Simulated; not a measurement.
# Charge state −1 of V_F in KZnF3 (Pm-3m), part 2 of 2

One charge state (−1) of a vacancy in KZnF3 (Pm-3m), run in a cell of 40 host atoms with 1 F taken out.

Plane-wave PAW DFT, r2SCAN and LDA; relaxation and single points of a defect supercell at fixed charge in a uniform background.

So far: The structure; Geometry, r2SCAN.

### Step 3. Single point

Level of this step: plane-wave PAW DFT, r2SCAN; single point of a charged defect supercell on the structure relaxed with r2SCAN.

The relaxed structure is kept and the sampling changed to a 2×2×2 shifted mesh. This run also reports how far each state near the gap is spread.

The sampling is now a 2×2×2 shifted mesh.

qm1.point/input.yaml reads:

```yaml
crystal:
  checkpoint: "../qm1.relax.run"
  host: checkpoint
total_charge: -1
basis:
  ecutwfc: 500
  xc_grid: 2
hamiltonian:
  xc: r2scan
kpoints:
  mp_grid: { grid: [2, 2, 2], shift: [0.5, 0.5, 0.5] }
scf:
  occupations: { method: fermi_dirac, width: 0.01 }
  max_iter: 100
output:
  forces: true
  eigenvalues: true
  charged_corrections:
    epsilon: 2.43
    static_epsilon: 9.81
    defect_position: [0.25, 0.5, 0.25]
  eigenstates: { localisation: true }
  populations: true
  band_densities: [{ bands: [v1, v1] }, { bands: [c1, c1] }]
  write_density: true
  write_potential: true
  volumetric_format: npy
checkpoint:
  read: "../qm1.relax.run"
  write: "../qm1.point.run"
  compress: false
  write_wavefunctions: false
  write_every: 100000
```

The run is started by

```bash
> dft run input.yaml --threads 4 --pin off --max-ram 6594MiB --backend cpu --events-out ev --progress --plain --runs-dir out
```

Numbers of over 12 decimals in the logs are rounded to 6 here.

Output:

```text
[...]
crystal.checkpoint: the structure is that of <dir>, a `relax` run, at its step 12: its result, under r2scan at a charge of -1 e; 39 atoms read, 0 with a starting moment; crystal.structure_sha256 for this input is
[...]
Crystal: 39 atoms, lattice volume = 530.186 Å³
Basis set: ecut = 500 eV, 13397 PW (Γ), exchange–correlation on 120×120×120 points (8 copies of the dense FFT grid, shifted against one another)
Bands: 204, of which v1, the nominal top of the filled ones, is band 165 counted from 1 (164 counted from 0)
Symmetry: 1 space group operations
[...]
k-points: 4 of 8 (time reversal used)
[...]
Stability of the state it starts from, as read at its close in the unpolarized treatment: not read negative (Ritz values of 1 − χ₀K, real part plus size of imaginary part, from 1.0 to 1.5, by its mixing steps under no symmetry)
[...]
SCF iter   8: F=-57603.626134 eV  HF=-57603.626134 eV  |F-HF|=2.40e-8  |Δ(HF+E_count)|=   9.57e-8  Δρ=2.87e-6  dr2=3.99e-8  dr2_τ=1.53e-9  ethr=3.03e-11  ⟨swp⟩=15.0  Hψ=7610  notcnv=0
SCF 1 converged in 8 iterations: F = -57603.626134 eV  dr2 = 3.99e-8
[...]
SCF converged after 8 iterations
Free energy (F): -57603.626134 eV
[...]
Internal energy: -57603.626134 eV  (E = F + TS)
E sigma→0 (E₀):  -57603.626134 eV
Fermi energy:    7.538998 eV
[...]
--- Forces (eV/Å), atoms counted from 1 ---
  atom   1  K      0.01243275     0.00160724     0.01108605
  atom   2  Zn     0.00062387     0.29082817     0.00119814
  atom   3  F     -0.08423558    -0.07554764     0.00060646
  [... 1 atom left out ...]
  atom   5  F     -0.00006688    -0.07445861    -0.08526950
  [... 4 atoms left out ...]
  atom  10  F     -0.00009643    -0.07554568     0.08444635
  [... 1 atom left out ...]
  atom  12  Zn    -0.00025087    -0.28266097    -0.00171107
  atom  13  F     -0.07362493     0.07616614     0.00074726
  atom  14  F      0.00037418     0.07811679    -0.07504556
  [... 4 atoms left out ...]
  atom  19  F     -0.00092616     0.07752250     0.07669511
  [... 2 atoms left out ...]
  atom  22  F      0.08508221    -0.07532031     0.00065015
  [... 9 atoms left out ...]
  atom  32  F      0.07574239     0.07728802     0.00017974
  [... 7 atoms left out ...]
  max |Σ_I F_I| component: 4.71e-3 eV/Å
--- Charged-cell corrections in eV (Makov–Payne, q = -1.000 e, ε = 2.430 of the electrons, 9.810 with the ions) ---
[...]
E_corr1          = +1.038670  (monopole, q²α_M/2εL)
  F Makov-Payne    = n/a  (the rows are of the electrons' constant alone; dft place-levels tells what screens the charge)
[...]
--- Band table (eV) ---
[...]
[... further k-points left out ...]
--- Löwdin populations: 39 sites ---
  site symbol       q [e]
     0      K      8.1814
     1     Zn     10.8010
     2      F      7.7567
  [... 1 atom left out ...]
     4      F      7.7567
  [... 4 atoms left out ...]
     9      F      7.7567
  [... 1 atom left out ...]
    11     Zn     11.0666
    12      F      7.7631
    13      F      7.7631
  [... 4 atoms left out ...]
    18      F      7.7631
  [... 2 atoms left out ...]
    21      F      7.7567
  [... 9 atoms left out ...]
    31      F      7.7631
  [... 7 atoms left out ...]
  spilling = 0.005016 (of n_electrons = 330.000000)
--- Band densities, each state counted as filled ---
  window                                       electrons  max residual (eV)  cut levels
  bands: [v1, v1]                               2.000000            6.1e-10           0
  bands: [c1, c1]                               2.000000             1.8e-4           0
```

Elapsed: 48 s, on 4 threads of Arm Neoverse V2, shared host; peak memory 2.7 GiB.

Under r2SCAN at a 2×2×2 shifted mesh the largest force component on this structure is 0.29 eV/Å, so it isn't at rest in these settings.

States next to the filling edge at the first k-point, on the run's own zero (eigenstates.tsv). The participation number counts the atoms that a state is spread over, of 39; bands count from 0.

| spin | band | energy (eV) | occupation | participation | largest share on | share |
| --- | --- | --- | --- | --- | --- | --- |
| both | 159 | 3.147 | 2.00 | 10.9 | Zn36 | 0.13 |
| both | 160 | 3.174 | 2.00 | 13.2 | Zn36 | 0.14 |
| both | 161 | 3.224 | 2.00 | 16.1 | Zn26 | 0.11 |
| both | 162 | 3.252 | 2.00 | 8.2 | F4 | 0.29 |
| both | 163 | 3.404 | 2.00 | 13.5 | Zn7 | 0.14 |
| both | 164 | 5.713 | 2.00 | 4.9 | Zn12 | 0.36 |
| both | 165 | 9.365 | 0.00 | 29.9 | Zn36 | 0.07 |
| both | 166 | 10.262 | 0.00 | 15.4 | Zn12 | 0.17 |
| both | 167 | 10.570 | 0.00 | 25.5 | Zn16 | 0.08 |
| both | 168 | 11.169 | 0.00 | 24.1 | Zn36 | 0.10 |
| both | 169 | 11.497 | 0.00 | 25.3 | Zn36 | 0.09 |

Under r2SCAN at the first k-point of a 2×2×2 shifted mesh, the highest filled state is spread over 5 of 39 atoms, and the lowest empty one, 3.65 eV above it, is spread over 30 of 39 atoms.

Valence electrons by atom (Löwdin), nearest atoms first, with the excess over far atoms of the same element, which can also hold differences between inequivalent host sites (the log counts sites from 0):

| atom | distance from the centre (Å) | electrons | excess |
| --- | --- | --- | --- |
| Zn12 | 1.05 | 11.067 | 0.653 |
| Zn2 | 1.52 | 10.801 | 0.387 |
| F13 | 2.80 | 7.763 | 0.012 |
| F19 | 2.80 | 7.763 | 0.012 |
| F14 | 2.80 | 7.763 | 0.012 |
| F32 | 2.80 | 7.763 | 0.012 |
| F3 | 2.84 | 7.757 | 0.005 |
| F10 | 2.84 | 7.757 | 0.005 |

Smooth density of the highest filled band in the bc plane at fractional x = 0.250, through the centre, with atoms of Zn and F within 0.45 Å of it.

Values in Å⁻³, 12 rows by 16 columns, each cell a mean:
```
0.00 0.00 0.00 0.03 0.04 0.01 0.00 0.00 0.00 0.00 0.00 0.01 0.05 0.01 0.00 0.00
0.00 0.00 0.00 0.01 0.00 0.00 0.00 0.00 0.00 0.00 0.00 0.00 0.00 0.00 0.00 0.00
0.01 0.00 0.00 0.01 0.01 0.00 0.00 0.00 0.00 0.00 0.00 0.00 0.01 0.00 0.00 0.01
0.01 0.00 0.00 0.00 0.01 0.00 0.00 0.00 0.00 0.00 0.00 0.00 0.00 0.00 0.00 0.00
0.00 0.00 0.00 0.01 0.01 0.00 0.00 0.00 0.00 0.00 0.00 0.00 0.01 0.00 0.00 0.00
0.00 0.00 0.00 0.03 0.08 0.02 0.00 0.00 0.00 0.00 0.00 0.04 0.06 0.01 0.00 0.00
0.00 0.00 0.00 0.00 0.07 0.02 0.01 0.02 0.02 0.01 0.01 0.08 0.02 0.00 0.00 0.00
0.00 0.00 0.00 0.00 0.01 0.04 0.06 0.09 0.10 0.08 0.04 0.01 0.00 0.00 0.00 0.00
0.00 0.00 0.00 0.01 0.07 0.11 0.08 0.16 0.16 0.05 0.04 0.01 0.00 0.00 0.00 0.00
0.00 0.00 0.00 0.00 0.04 0.08 0.08 0.15 0.16 0.07 0.04 0.01 0.00 0.00 0.00 0.00
0.00 0.00 0.00 0.00 0.01 0.02 0.04 0.06 0.07 0.06 0.02 0.01 0.00 0.00 0.00 0.00
0.00 0.00 0.00 0.01 0.11 0.03 0.00 0.01 0.01 0.01 0.01 0.11 0.04 0.00 0.00 0.00
```
Columns run along b (8.1 Å), rows up along c (8.1 Å). Atoms in or near the plane, at fractional coordinates: Zn at (0.31, 0.25), F at (0.06, 0.25), F at (0.26, 0.99), Zn at (0.25, 0.75), F at (0.00, 0.75), F at (0.26, 0.51), Zn at (0.63, 0.25), F at (0.74, 0.00), Zn at (0.75, 0.75), F at (0.50, 0.75), F at (0.74, 0.50).

Smooth density of the lowest empty band in the bc plane at fractional x = 0.250, through the centre, with atoms of Zn and F within 0.45 Å of it.

Ten even steps from '0' (-0.019 Å⁻³) to '9' (0.055 Å⁻³), each cell a mean:
```
22222794222222225942222
22222343222222223322322
22333332222222333333332
22344443322222344455322
52344333333453343245324
73343113334793342025338
42344333333443343245324
22344443322222344454322
22333332222222333333332
22222443222222223322322
22222794222222225942222
22222453222222224742222
22222333222222223432222
22222233333333333322222
22222333333333334333322
23222333344333334443322
24423332344333224543322
24423332344333224543322
22222333344333334443322
22222333333333333333222
22222233333333333322222
22222333222222223432222
22222453222222224742222
```
Columns run along b (8.1 Å), rows up along c (8.1 Å). Atoms in or near the plane, at fractional coordinates: Zn at (0.31, 0.25), F at (0.06, 0.25), F at (0.26, 0.99), Zn at (0.25, 0.75), F at (0.00, 0.75), F at (0.26, 0.51), Zn at (0.63, 0.25), F at (0.74, 0.00), Zn at (0.75, 0.75), F at (0.50, 0.75), F at (0.74, 0.50).

Electrostatic potential energy in the bc plane at fractional x = 0.250, through the centre, with atoms of Zn and F within 0.45 Å of it. With pseudopotentials it is smooth inside the atoms' cores, unlike the true potential.

Ten even steps from '_' (-38 eV) to '@' (11 eV), each cell a mean:
```
@@@@@@@@**____::%%@@@@@@@@@@@@##..__--@@@@@@@@
@@@@@@@@%%++==**@@@@@@@@@@@@@@@@##++##@@@@@@@@
@@@@@@@@%%####%%@@@@@@@@@@@@@@@@%%##%%@@@@@@@@
##%%@@%%**====**%%@@@@####@@@@##++--==##@@@@%%
..==%%##--....--**%%==....**%%==::__..==%%**..
__::##**::____::++%%::____==%%==..____==##++__
..==%%##--....--**%%==..::**%%++::..::++%%##::
##%%@@%%**====**%%@@@@####@@@@##++==++##@@@@%%
@@@@@@@@%%%%%%%%@@@@@@@@@@@@@@@@%%%%%%@@@@@@@@
@@@@@@@@%%==--**@@@@@@@@@@@@@@@@**++##@@@@@@@@
@@@@@@@@**____::%%@@@@@@@@@@@@##..__::%%@@@@@@
@@@@@@@@**..__::%%@@@@@@@@@@@@**____::%%@@@@@@
@@@@@@@@@@++--**@@@@@@@@@@@@@@%%--::++@@@@@@@@
@@@@@@@@@@@@%%@@@@@@@@@@@@@@@@@@%%%%@@@@@@@@@@
@@@@@@@@@@%%****##%%@@@@@@##****%%@@@@@@@@@@@@
**--++%%%%++--::--**@@@@##==::::++%%@@@@@@@@@@
::__..**%%==..__..==%%%%++::____--##@@@@@@@@%%
::__..**%%==..__..==%%%%++::____--##@@@@@@@@%%
##==++@@%%**--::--**@@@@##==::::++%%@@@@@@@@@@
@@@@@@@@@@%%##**##%%@@@@@@##**##%%@@@@@@@@@@@@
@@@@@@@@@@@@%%%%@@@@@@@@@@@@@@@@%%%%@@@@@@@@@@
@@@@@@@@@@==--**@@@@@@@@@@@@@@%%--::++@@@@@@@@
@@@@@@@@**____::%%@@@@@@@@@@@@**____..%%@@@@@@
```
Columns run along b (8.1 Å; values clipped at the 3rd and 97th percentile), rows up along c (8.1 Å). Atoms in or near the plane, at fractional coordinates: Zn at (0.31, 0.25), F at (0.06, 0.25), F at (0.26, 0.99), Zn at (0.25, 0.75), F at (0.00, 0.75), F at (0.26, 0.51), Zn at (0.63, 0.25), F at (0.74, 0.00), Zn at (0.75, 0.75), F at (0.50, 0.75), F at (0.74, 0.50).

### Step 4. Single point, LDA

LDA on the same structure is run to see how far the result rests on the functional, though not on the errors that semilocal functionals share; the sampling changes too, to the zone centre alone, so differences hold both changes.

The sampling is now the zone centre alone.

qm1.lda/input.yaml reads:

```yaml
crystal:
  checkpoint: "../qm1.relax.run"
  host: checkpoint
total_charge: -1
basis:
  ecutwfc: 420
  xc_grid: 2
hamiltonian:
  xc: lda
kpoints:
  mp_grid: { grid: [1, 1, 1] }
scf:
  occupations: { method: fermi_dirac, width: 0.01 }
  max_iter: 100
output:
  forces: true
  eigenvalues: true
  charged_corrections:
    epsilon: 2.43
    static_epsilon: 9.81
    defect_position: [0.25, 0.5, 0.25]
checkpoint:
  write: "../qm1.lda.run"
  compress: false
  write_wavefunctions: false
  write_every: 100000
```

Output:

```text
[...]
Crystal: 39 atoms, lattice volume = 530.186 Å³
Basis set: ecut = 420 eV, 10395 PW (Γ), exchange–correlation on 120×120×120 points (8 copies of the dense FFT grid, shifted against one another)
Bands: 204, of which v1, the nominal top of the filled ones, is band 165 counted from 1 (164 counted from 0)
Symmetry: 1 space group operations
[...]
k-points: 1
[...]
SCF iter   1: F=—  HF=-56225.728282 eV  |F-HF|=—  |Δ(HF+E_count)|=         —  Δρ=3.13e-2  dr2=3.55e0  ethr=1.77e-3  ⟨swp⟩=6.0  Hψ=876  notcnv=0  defer=15
[...]
SCF iter   3: F=—  HF=-56224.622337 eV  |F-HF|=—  |Δ(HF+E_count)|=   5.84e-2  Δρ=3.59e-3  dr2=6.57e-2  ethr=5.04e-5  ⟨swp⟩=3.0  Hψ=287  notcnv=0  defer=19
[...]
E sigma→0 (E₀):  -56224.602864 eV
Fermi energy:    6.572177 eV
[...]
--- Forces (eV/Å), atoms counted from 1 ---
  atom   1  K      0.04371127    -0.00928518     0.04335343
  atom   2  Zn     0.00085044    -0.37644042     0.00115964
  atom   3  F     -0.02089940     0.06310776     0.00064815
  [... 1 atom left out ...]
  atom   5  F     -0.00042266     0.06385405    -0.02310447
  [... 4 atoms left out ...]
  atom  10  F     -0.00029775     0.06330536     0.02181962
  [... 1 atom left out ...]
  atom  12  Zn     0.00011797     0.19436329    -0.00106758
  atom  13  F     -0.03212261    -0.07685229     0.00059787
  atom  14  F      0.00004819    -0.07531725    -0.03345849
  [... 4 atoms left out ...]
  atom  19  F     -0.00104624    -0.07609953     0.03414161
  [... 2 atoms left out ...]
  atom  22  F      0.02365307     0.06333822     0.00048271
  [... 9 atoms left out ...]
  atom  32  F      0.03383613    -0.07598102     0.00018343
  [... 7 atoms left out ...]
  max |Σ_I F_I| component: 2.89e-5 eV/Å
[...]
E_corr1          = +1.038670  (monopole, q²α_M/2εL)
[...]
--- Band table (eV) ---
[...]
[key lines of the parts left out:]
SCF converged after 10 iterations
Free energy (F): -56224.602864 eV
```

Run time: 3.7 s. Hardware: 4 threads; peak memory 0.62 GiB.

Under LDA at the zone centre alone the largest force component on this structure is 0.38 eV/Å, so it isn't at rest in these settings. Filled and empty levels lie 3.07 eV apart, against 3.55 eV under r2SCAN at the same k-points.

From the caveats of place-levels on the r2SCAN run of this state at a 2×2×2 shifted mesh, each cut to its opening words:

- charge −1: how wide its charge is, is not read beside other atoms or cores, and a band state would take no correction
- charge −1: its alignment with the host at atomic sites is doubtful: the mean over the far sites moves by +0.1438 eV from their farther parts to their nearer, more than [...]
- charge −1: the host's ions (past the first shell or, of a walk that freed a part, those that it held) aren't shown at rest: they stand up to 0.459 Å off their sites, 0.94 [...]
- charge −1: its displacements don't fall off away from the defect: farther atoms stand 0.05 Å off the host's places

### Step 5. Results

```yaml
charge: −1
total_moment: none, the run has no spin polarisation
energy_gained_in_the_first_finished_relaxation_of_this_state_as_set_up: 1.23 eV, from the randomly displaced start
largest_displacement_from_the_ideal_sites_r2scan: 0.98 Å
atoms_nearest_to_the_centre_r2scan: Zn 1.05, Zn 1.52, F 2.80, F 2.80, F 2.80, F 2.80, F 2.84, F 2.84, F 2.84, F 2.85 Å
correction_by_place_levels_image_charge_and_alignment_r2scan: 0.33 eV
highest_filled_state_at_the_first_k_point: spread over 5 of 39 atoms
lowest_empty_state_at_the_first_k_point: 3.65 eV above it, spread over 30 of 39 atoms
```

In words: At charge −1 the cell relaxes by 1.23 eV from its start (a figure that depends in part on that start) in its first finished relaxation; after the last one (r2SCAN) atoms stand up to 0.98 Å from the ideal sites; at the first k-point the highest filled state is spread over 5 of 39 atoms and the lowest empty one lies 3.65 eV above it. place-levels (r2SCAN) holds charge −1 at 0 μB, and puts (0/−1) at 3.12 eV (no change of the lowest state) above the valence top, with a gap of 4.64 eV. The energy fell by 1.227 eV from the randomly displaced start; against the sites as typed, Zn12 ends farthest off, by 0.98 Å, once the mean shift is taken out. Under r2SCAN at a 2×2×2 shifted mesh the largest force component on this structure is 0.29 eV/Å, so it isn't at rest in these settings. Limits: the images are only 8.1 Å apart; r2SCAN makes the gap too small and tends to spread out bound carriers; force components of up to 0.29 eV/Å remain in a run at the final settings.

[Logs are printed without paths, hosts, clocks, repeated set-up lines and the standing remarks that a program may print on its own settings, such as how far it seeks lower states.]

[Hosts, paths, dates, database ids (printed as entryN), source tags and the programs' standing remarks are cut or masked in the printed files.]

[A defect's name tells the site on which it was built; relaxed atoms can leave that site.]

[For some hosts the program warned that the k-mesh of the response run may be too coarse for force constants and the static dielectric constant; such warnings are not shown here.]
